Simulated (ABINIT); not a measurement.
**Beyond one shot: Te2W (P6_3/mmc)**

How far does self-consistency move the gap of Te2W (P6_3/mmc)?

Main program and level: ABINIT 10.8.3; PBEsol and many-body steps on it, plane waves.

## (1) Starting point

Symmetry: P6_3/mmc, No. 194, hexagonal system. Conventional cell: a = 3.562 Å, b = 3.562 Å, c = 14.847 Å, α = 90.00°, β = 90.00°, γ = 120.00°. Nearest to Te lie 3 W at 2.73 Å. Nearest to W lie 6 Te at 2.73 Å. Farther neighbours and most contacts between anions are not listed.

The cell and positions are those that the Materials Project relaxed with its own functionals (PBE, PBE+U or r2SCAN), kept fixed. Spin-orbit coupling is left out unless a step names it.

## (2) Empty states on the mesh, 3×3×1 mesh, 286 bands

This step: ABINIT 10.8.3; DFT, PBEsol, plane waves, norm-conserving pseudopotentials.

The sums over transitions need many empty states on a uniform mesh; this step solves for them.

File run.abi:

```
acell 3*1.0 Angstrom
rprim 
  3.561546647824 -0.000000000006 0.000000000000
  -1.780773323907 3.084389873782 0.000000000000
  0.000000000000 0.000000000000 14.847225700000
ntypat 2
znucl 52 74
natom 6
typat 1 1 1 1 2 2
xred 
  0.333333333333 0.666666666667 0.870815100000
  0.666666666667 0.333333333333 0.129184900000
  0.666666666667 0.333333333333 0.370815100000
  0.333333333333 0.666666666667 0.629184900000
  0.333333333333 0.666666666667 0.250000000000
  0.666666666667 0.333333333333 0.750000000000
pp_dirpath "pseudos"
pseudos "Te.upf, W.upf"
ecut 58
ngkpt 3 3 1
nshiftk 1
shiftk 0 0 0
kptopt 1
chksymbreak 0
iscf -2
irdden 1
istwfk *1
nband 286
nbdbuf 26
tolwfr 1e-09
nstep 60
prtvol 0
indata_prefix "in"
outdata_prefix "out"
tmpdata_prefix "tmp"
```

Run with:

```
$ OMP_NUM_THREADS=2 mpirun -n 3 abinit run.abi > log
```

Numbers of over 12 decimals in the logs are rounded to 6 here.

Output:

```text
.Version 10.8.3 of ABINIT. v10.8.2 released Aug 2026.

 Symmetries : space group P6_3/m m c (#194); Bravais hP (primitive hexag.)
[... echo of the input left out ...]
== DATASET  1 ==================================================================
-   mpi_nproc: 3, omp_nthreads: 2 (-1 if OMP is not activated)

--- !DatasetInfo
iteration_state: {dtset: 1, }
dimensions: {natom: 6, nkpt: 3, mband: 286, nsppol: 1, nspinor: 1, nspden: 1, mpw: 23257, }
cutoff_energies: {ecut:  58.0, pawecutdg:  -1.0, }
[...]
2.41010    2.41668    2.42746    2.42803    2.43933    2.43933    2.47401    2.47402
   2.47735    2.49270    2.49275    2.49494    2.51004    2.51440    2.52769    2.52788
   2.53519    2.53569    2.53601    2.53930    2.54386    2.57097
 prteigrs : prtvol=0 or 1, do not print more k-points.

== END DATASET(S) ==============================================================
================================================================================

 -outvars: echo values of variables after computation  --------
            nband         286
             nkpt           3
          spgroup         194
 [... the other variables as echoed above ...]

 Calculation completed.
```

The job ended after 4.6 min (3 MPI ranks of Arm Neoverse V1, shared host; peak memory 0.74 GiB; 22 min of CPU time).

Numbers from this step:

```
gap                                                           : 0.9402 eV
k of the valence top                                          : 0.3333, 0.3333, 0
k of the conduction bottom                                    : 0.3333, 0.3333, 0
least direct gap                                              : 0.9402 eV
k points computed                                             : 3
lowest point of the top converged band, above the valence top : 55.3376 eV
```

On this mesh the gap is 0.940 eV.

The density comes from a self-consistent run that is not shown.

## (3) Screening, 3×3×1 mesh, 260 bands, screening to 130.6 eV

The RPA dielectric matrix is built and inverted for each q.

This step: RPA screening on PBEsol, plane waves, norm-conserving pseudopotentials.

Edit run.abi of step 2 so:

```diff
@@ -24,10 +24,11 @@
 chksymbreak 0
-iscf -2
-irdden 1
 istwfk *1
-nband 286
-nbdbuf 26
-tolwfr 1e-09
-nstep 60
-prtvol 0
+occopt 1
+irdwfk 1
+optdriver 3
+nband 260
+ecuteps 4.8
+inclvkb 2
+awtr 1
+symchi 1
 indata_prefix "in"
```

Run with:

```
$ OMP_NUM_THREADS=1 mpirun -n 8 abinit run.abi > log
```

Output:

```text
.Version 10.8.3 of ABINIT. v10.8.2 released Aug 2026.

 Symmetries : space group P6_3/m m c (#194); Bravais hP (primitive hexag.)
[... echo of the input left out ...]
== DATASET  1 ==================================================================
-   mpi_nproc: 8, omp_nthreads: 1 (-1 if OMP is not activated)

--- !DatasetInfo
iteration_state: {dtset: 1, }
dimensions: {natom: 6, nkpt: 3, mband: 260, nsppol: 1, nspinor: 1, nspden: 1, mpw: 23257, }
cutoff_energies: {ecut:  58.0, pawecutdg:  -1.0, }
electrons: {nelect:   1.24000000E+02, charge:   0.00000000E+00, occopt:   1.00000000E+00, tsmear:   1.00000000E-02, }

 SCREENING: Calculation of the susceptibility and dielectric matrices

 Based on a program developped by R.W. Godby, V. Olevano, G. Onida, and L. Reining.
 Incorporated in ABINIT by V. Olevano, G.-M. Rignanese, and M. Torrent.
.Using double precision arithmetic ; gwpc =  8

[... cell and pseudopotentials left out ...]
--------------------------------------------------------------------------------

 ==== K-mesh for the wavefunctions ====
 Number of points in the irreducible wedge :     3
[... list of points left out ...]
 Together with 24 symmetry operations and time-reversal symmetry
 yields     9 points in the full Brillouin Zone.

 ==== Q-mesh for the screening function ====
 Number of points in the irreducible wedge :     3
[... list of points left out ...]
 Together with 24 symmetry operations and time-reversal symmetry
 yields     9 points in the full Brillouin Zone.

 setmesh: FFT mesh size selected  =    30x   30x  128
          total number of points  =       115200

 vcoul_init : cutoff-mode = AUXILIARY_FUNCTION
 q-points for optical limit:   1
     1)      0.000010    0.000020    0.000030

- screening: taking advantage of time-reversal symmetry
- Maximum band index for partially occupied states nbvw = 62
- Remaining bands to be divided among processors   nbcw = 198
- Number of bands treated by each node ~24

 Number of electrons calculated from density =  124.0000; Expected =  124.0000
 average of density, n =  0.112661
 r_s =    1.2844
 omega_plasma =   32.3774 [eV]

 calculating chi0 at frequencies [eV] :
  1    0.000000E+00    0.000000E+00
  2    0.000000E+00    3.237737E+01

--------------------------------------------------------------------------------
  q-point number  1        q = ( 0.000000, 0.000000, 0.000000) [r.l.u.]
--------------------------------------------------------------------------------
[... chi0 elements left out ...]
 For q-point:  0.000010 0.000020 0.000030
  dielectric constant =  27.5955
  dielectric constant without local fields =  32.0486

  Average fulfillment of the sum rule on Im[epsilon] for q-point    1 :     62.87  [%]
[... wings left out ...]
  q-point number  2        q = ( 0.333333, 0.000000, 0.000000) [r.l.u.]
--------------------------------------------------------------------------------
[... chi0 elements left out ...]
  Average fulfillment of the sum rule on Im[epsilon] for q-point    2 :     59.06  [%]

 [... 1 further q-points ...]
```

Run time: 2.9 min. Hardware: 8 MPI ranks; peak memory 7.5 GiB; 23 min of CPU time.

This step gave:

```
ε∞ with local fields, on this mesh, along the program's q direction : 27.60
the same without local fields                                       : 32.05
plasma frequency                                                    : 32.38 eV
plane waves in the screening matrix                                 : 561
```

Local fields lower ε∞ by 14 %. On a Γ-centred mesh this coarse the value itself is usually too large, while a short band sum pulls it down.

## (4) G0W0

The self-energy is evaluated for the states that the input lists, and the levels follow from it, in one-shot runs by the linearised quasiparticle equation.

This step: G0W0 on PBEsol, plane waves, norm-conserving pseudopotentials.

Edit run.abi of step 3 so:

```diff
@@ -27,8 +27,17 @@
 irdwfk 1
-optdriver 3
+optdriver 4
 nband 260
+gwcalctyp 0
+ecutsigx 58
+symsigma 1
+nkptgw 2
+kptgw 
+  0.3333333333 0.3333333333 0.0000000000
+  0.0000000000 0.0000000000 0.0000000000
+bdgw 
+  61 64
+  61 64
 ecuteps 4.8
-inclvkb 2
-awtr 1
-symchi 1
+irdscr 1
+ppmodel 1
 indata_prefix "in"
```

Output:

```text
.Version 10.8.3 of ABINIT. v10.8.2 released Aug 2026.

 Symmetries : space group P6_3/m m c (#194); Bravais hP (primitive hexag.)
[... echo of the input left out ...]
== DATASET  1 ==================================================================
-   mpi_nproc: 8, omp_nthreads: 1 (-1 if OMP is not activated)

--- !DatasetInfo
iteration_state: {dtset: 1, }
dimensions: {natom: 6, nkpt: 3, mband: 260, nsppol: 1, nspinor: 1, nspden: 1, mpw: 23257, }
cutoff_energies: {ecut:  58.0, pawecutdg:  -1.0, }
electrons: {nelect:   1.24000000E+02, charge:   0.00000000E+00, occopt:   1.00000000E+00, tsmear:   1.00000000E-02, }

 SIGMA: Calculation of the GW corrections

 Based on a program developped by R.W. Godby, V. Olevano, G. Onida, and L. Reining.
 Incorporated in ABINIT by V. Olevano, G.-M. Rignanese, and M. Torrent.
.Using double precision arithmetic ; gwpc =  8

[... cell and pseudopotentials left out ...]
--------------------------------------------------------------------------------

 ==== K-mesh for the wavefunctions ====
 Number of points in the irreducible wedge :     3
[... list of points left out ...]
 Together with 24 symmetry operations and time-reversal symmetry
 yields     9 points in the full Brillouin Zone.

 ==== Q-mesh for screening function ====
 Number of points in the irreducible wedge :     3
[... list of points left out ...]
 Together with 24 symmetry operations and time-reversal symmetry
 yields     9 points in the full Brillouin Zone.

 vcoul_init : cutoff-mode = AUXILIARY_FUNCTION
 q-points for optical limit:   1
     1)      0.000010    0.000020    0.000030
 setmesh: FFT mesh size selected  =    40x   40x  200
          total number of points  =       320000

 Number of electrons calculated from density =  124.0000; Expected =  124.0000
 average of density, n =  0.112661
 r_s =    1.2844
 omega_plasma =   32.3774 [eV]

 === KS Band Gaps ===
  >>>> For spin  1
   Minimum direct gap =   0.9403 [eV], located at k-point      :   0.3333  0.3333  0.0000
   Fundamental gap    =   0.9403 [eV], Top of valence bands at :   0.3333  0.3333  0.0000
                                       Bottom of conduction at :   0.3333  0.3333  0.0000
 SIGMA fundamental parameters:
 PLASMON POLE MODEL  1
 number of plane-waves for SigmaX                23257
 number of plane-waves for SigmaC and W            561
 number of plane-waves for wavefunctions         23257
 number of bands                                   260
 number of independent spin polarizations            1
 number of spinorial components                      1
 number of k-points in IBZ                           3
 number of q-points in IBZ                           3
 number of symmetry operations                      24
 number of k-points in BZ                            9
 number of q-points in BZ                            9
 number of frequencies for dSigma/dE                 9
 frequency step for dSigma/dE [eV]                0.25
 number of omega for Sigma on real axis              0
 max omega for Sigma on real axis  [eV]           0.00
 zcut for avoiding poles [eV]                     0.10

 EPSILON^-1 parameters (SCR file):
 dimension of the eps^-1 matrix on file            561
 dimension of the eps^-1 matrix used               561
 number of plane-waves for wavefunctions         23257
 number of bands                                   260
 number of q-points in IBZ                           3
 number of frequencies                               2
 number of real frequencies                          1
 number of imag frequencies                          1

 matrix elements of self-energy operator (all in [eV])

 Perturbative Calculation

--- !SelfEnergy_ee
iteration_state: {dtset: 1, }
kpoint     : [   0.333,    0.333,    0.000, ]
spin       : 1
KS_gap     :    0.940
QP_gap     :    1.425
Delta_QP_KS:    0.484
data: !SigmaeeData |
     Band     E0 <VxcDFT>   SigX SigC(E0)      Z dSigC/dE  Sig(E)    E-E0       E
       61   8.949 -14.529 -15.380   1.020   0.780  -0.281 -14.397   0.132   9.082
       62   9.105 -15.066 -15.835   1.004   0.779  -0.283 -14.883   0.183   9.288
       63  10.045 -15.600 -10.654  -4.085   0.776  -0.289 -14.932   0.668  10.713
       64  10.045 -15.600 -10.654  -4.085   0.776  -0.289 -14.932   0.668  10.713

--- !SelfEnergy_ee
iteration_state: {dtset: 1, }
kpoint     : [   0.000,    0.000,    0.000, ]
spin       : 1
KS_gap     :    3.037
QP_gap     :    3.356
Delta_QP_KS:    0.319
data: !SigmaeeData |
     Band     E0 <VxcDFT>   SigX SigC(E0)      Z dSigC/dE  Sig(E)    E-E0       E
       61   8.256 -13.941 -14.741   0.889   0.783  -0.277 -13.871   0.070   8.326
       62   9.026 -15.250 -15.613   0.626   0.782  -0.279 -15.044   0.206   9.232
       63  12.063 -14.799 -10.361  -3.777   0.795  -0.258 -14.274   0.525  12.588
       64  12.063 -14.799 -10.361  -3.777   0.795  -0.258 -14.274   0.525  12.588

== END DATASET(S) ==============================================================
================================================================================

 -outvars: echo values of variables after computation  --------
           etotal      0.0000000000E+00
            nband         260
             nkpt           3
          spgroup         194
 [... the other variables as echoed above ...]

 Calculation completed.
```

It took 24 s on 8 MPI ranks; peak memory 3.7 GiB.

Numbers from this step:

* G0W0 gap on the points computed: 1.425 eV
* starting gap on the mesh: 0.9402 eV
* k of the valence top: 0.3333, 0.3333, 0
* k of the conduction bottom: 0.3333, 0.3333, 0
* Z at the valence top: 0.779
* Z at the conduction bottom: 0.776
* least direct G0W0 gap on the computed points: 1.425 eV

The gap on the mesh goes from 0.94 eV to 1.42 eV, a correction of +0.48 eV.

## (5) evGW0, cycle 1

This step: evGW0 on PBEsol, plane waves, norm-conserving pseudopotentials.

Edit run.abi of step 4 so:

```diff
@@ -29,12 +29,14 @@
 nband 260
-gwcalctyp 0
+gwcalctyp 10
 ecutsigx 58
 symsigma 1
-nkptgw 2
+nkptgw 3
 kptgw 
+  0.0000000000 0.0000000000 0.0000000000
+  0.3333333333 0.0000000000 0.0000000000
   0.3333333333 0.3333333333 0.0000000000
-  0.0000000000 0.0000000000 0.0000000000
 bdgw 
-  61 64
-  61 64
+  49 68
+  49 68
+  49 68
 ecuteps 4.8
```

Output:

```text
.Version 10.8.3 of ABINIT. v10.8.2 released Aug 2026.

 Symmetries : space group P6_3/m m c (#194); Bravais hP (primitive hexag.)
[... echo of the input left out ...]
== DATASET  1 ==================================================================
-   mpi_nproc: 8, omp_nthreads: 1 (-1 if OMP is not activated)

--- !DatasetInfo
iteration_state: {dtset: 1, }
dimensions: {natom: 6, nkpt: 3, mband: 260, nsppol: 1, nspinor: 1, nspden: 1, mpw: 23257, }
cutoff_energies: {ecut:  58.0, pawecutdg:  -1.0, }
electrons: {nelect:   1.24000000E+02, charge:   0.00000000E+00, occopt:   1.00000000E+00, tsmear:   1.00000000E-02, }

 SIGMA: Calculation of the GW corrections

 Based on a program developped by R.W. Godby, V. Olevano, G. Onida, and L. Reining.
 Incorporated in ABINIT by V. Olevano, G.-M. Rignanese, and M. Torrent.
.Using double precision arithmetic ; gwpc =  8

[... cell and pseudopotentials left out ...]
--------------------------------------------------------------------------------

 ==== K-mesh for the wavefunctions ====
 Number of points in the irreducible wedge :     3
[... list of points left out ...]
 Together with 24 symmetry operations and time-reversal symmetry
 yields     9 points in the full Brillouin Zone.

 ==== Q-mesh for screening function ====
 Number of points in the irreducible wedge :     3
[... list of points left out ...]
 Together with 24 symmetry operations and time-reversal symmetry
 yields     9 points in the full Brillouin Zone.

 vcoul_init : cutoff-mode = AUXILIARY_FUNCTION
 q-points for optical limit:   1
     1)      0.000010    0.000020    0.000030
 setmesh: FFT mesh size selected  =    40x   40x  200
          total number of points  =       320000

 Number of electrons calculated from density =  124.0000; Expected =  124.0000
[...]
--- !SelfEnergy_ee
iteration_state: {dtset: 1, }
kpoint     : [   0.333,    0.000,    0.000, ]
spin       : 1
KS_gap     :    2.310
QP_gap     :    2.865
Delta_QP_KS:    0.555
data: !SigmaeeData |
     Band     E_DFT   <VxcDFT>   E(N-1)  <Hhartree>   SigX  SigC[E(N-1)]    Z     dSigC/dE  Sig[E(N)]  DeltaE  E(N)_pert E(N)_diago
[...]
--- !SelfEnergy_ee
iteration_state: {dtset: 1, }
kpoint     : [   0.333,    0.333,    0.000, ]
spin       : 1
KS_gap     :    0.940
QP_gap     :    1.425
Delta_QP_KS:    0.484
data: !SigmaeeData |
     Band     E_DFT   <VxcDFT>   E(N-1)  <Hhartree>   SigX  SigC[E(N-1)]    Z     dSigC/dE  Sig[E(N)]  DeltaE  E(N)_pert E(N)_diago
[...]
67    11.759   -15.397    11.759    27.156   -10.533    -4.080     0.781    -0.281   -14.785     0.612    12.371    12.543
       68    11.759   -15.397    11.759    27.156   -10.533    -4.080     0.781    -0.281   -14.785     0.612    12.371    12.543

 New Fermi energy :        3.720209E-01 Ha ,    1.012321E+01 eV

 === QP Band Gaps ===
  >>>> For spin  1
   Minimum direct gap =   1.5660 [eV], located at k-point      :   0.3333  0.3333  0.0000
   Fundamental gap    =   1.5660 [eV], Top of valence bands at :   0.3333  0.3333  0.0000
                                       Bottom of conduction at :   0.3333  0.3333  0.0000

 writing QP data on file : out_QPS

 Convergence of QP corrections
 >>>>> For spin  1 <<<<<
.  kptgw no:  1; Maximum DeltaE = (   0.000   0.000) for band index: 17
.  kptgw no:  2; Maximum DeltaE = (   0.000   0.000) for band index: 18
.  kptgw no:  3; Maximum DeltaE = (   0.083   0.000) for band index: 15

== END DATASET(S) ==============================================================
================================================================================

 -outvars: echo values of variables after computation  --------
           etotal      0.0000000000E+00
            nband         260
             nkpt           3
          spgroup         194
 [... the other variables as echoed above ...]

 Calculation completed.
```

Elapsed: 2.5 min, on 8 MPI ranks; peak memory 6.7 GiB; 20 min of CPU time.

Numbers from this step:

| Property | Result |
| --- | --- |
| quasiparticle gap on the points computed | 1.566 eV |
| gap of the density functional on the mesh | 0.9402 eV |
| k of the valence top | 0.3333, 0.3333, 0 |
| k of the conduction bottom | 0.3333, 0.3333, 0 |
| Z at the valence top | 0.779 |
| Z at the conduction bottom | 0.776 |
| least direct quasiparticle gap on the computed points | 1.566 eV |

Against G0W0 in ABINIT (3×3×1 mesh, 260 bands, screening to 130.6 eV, Godby-Needs plasmon pole), the gap moves by +0.141 eV. This first cycle still uses the starting levels; it takes the full correction, at all points of the mesh, and its linearised value is 1.425 eV.

## (6) evGW0, cycle 2

The corrected levels of the last cycle go back in.

Edit run.abi of step 5 so:

```diff
@@ -44,2 +44,3 @@
 ppmodel 1
+irdqps 1
 indata_prefix "in"
```

Output:

```text
.Version 10.8.3 of ABINIT. v10.8.2 released Aug 2026.

 Symmetries : space group P6_3/m m c (#194); Bravais hP (primitive hexag.)
[... echo of the input left out ...]
== DATASET  1 ==================================================================
-   mpi_nproc: 8, omp_nthreads: 1 (-1 if OMP is not activated)

--- !DatasetInfo
iteration_state: {dtset: 1, }
dimensions: {natom: 6, nkpt: 3, mband: 260, nsppol: 1, nspinor: 1, nspden: 1, mpw: 23257, }
cutoff_energies: {ecut:  58.0, pawecutdg:  -1.0, }
[...]
Convergence of QP corrections
 >>>>> For spin  1 <<<<<
.  kptgw no:  1; Maximum DeltaE = ( -14.999  -0.000) for band index:  1
.  kptgw no:  2; Maximum DeltaE = ( -14.357  -0.000) for band index: 20
.  kptgw no:  3; Maximum DeltaE = ( -14.839   0.000) for band index:  1

== END DATASET(S) ==============================================================
================================================================================

 -outvars: echo values of variables after computation  --------
           etotal      0.0000000000E+00
            nband         260
             nkpt           3
          spgroup         194
 [... the other variables as echoed above ...]

 Calculation completed.
```

The job ended after 2.5 min (8 MPI ranks; peak memory 6.7 GiB).

This step gave:

```yaml
quasiparticle_gap_on_the_points_computed: 1.466 eV
gap_of_the_density_functional_on_the_mesh: 0.9402 eV
k_of_the_valence_top: 0.3333, 0.3333, 0
k_of_the_conduction_bottom: 0.3333, 0.3333, 0
least_direct_quasiparticle_gap_on_the_computed_points: 1.466 eV
```

Against the cycle before, the gap moves by −0.100 eV.

[end of part 1 of 3]

[Paths, hosts, dates, memory and timing lines, banners, echoed tables and standing remarks are left out of the program output.]

[Logs are printed without paths, hosts, clocks, repeated set-up lines and the standing remarks that a program may print on its own settings, such as how far it seeks lower states.]

[Runs of the session that timed out or met a known fault of the program may be left out.]

[Hosts, paths, dates, database ids (printed as entryN), source tags and the programs' standing remarks are cut or masked in the printed files.]

[G0W0 gaps are taken among the corrected bands and points alone; a level outside them can change the order at an edge.]

[Where the unnamed code stands beside ABINIT at settings called matched, ABINIT's density can come from a denser mesh and the files from another edition; pairs whose starting gaps differed by over 0.03 eV were left out, so agreement reads better than it is.]
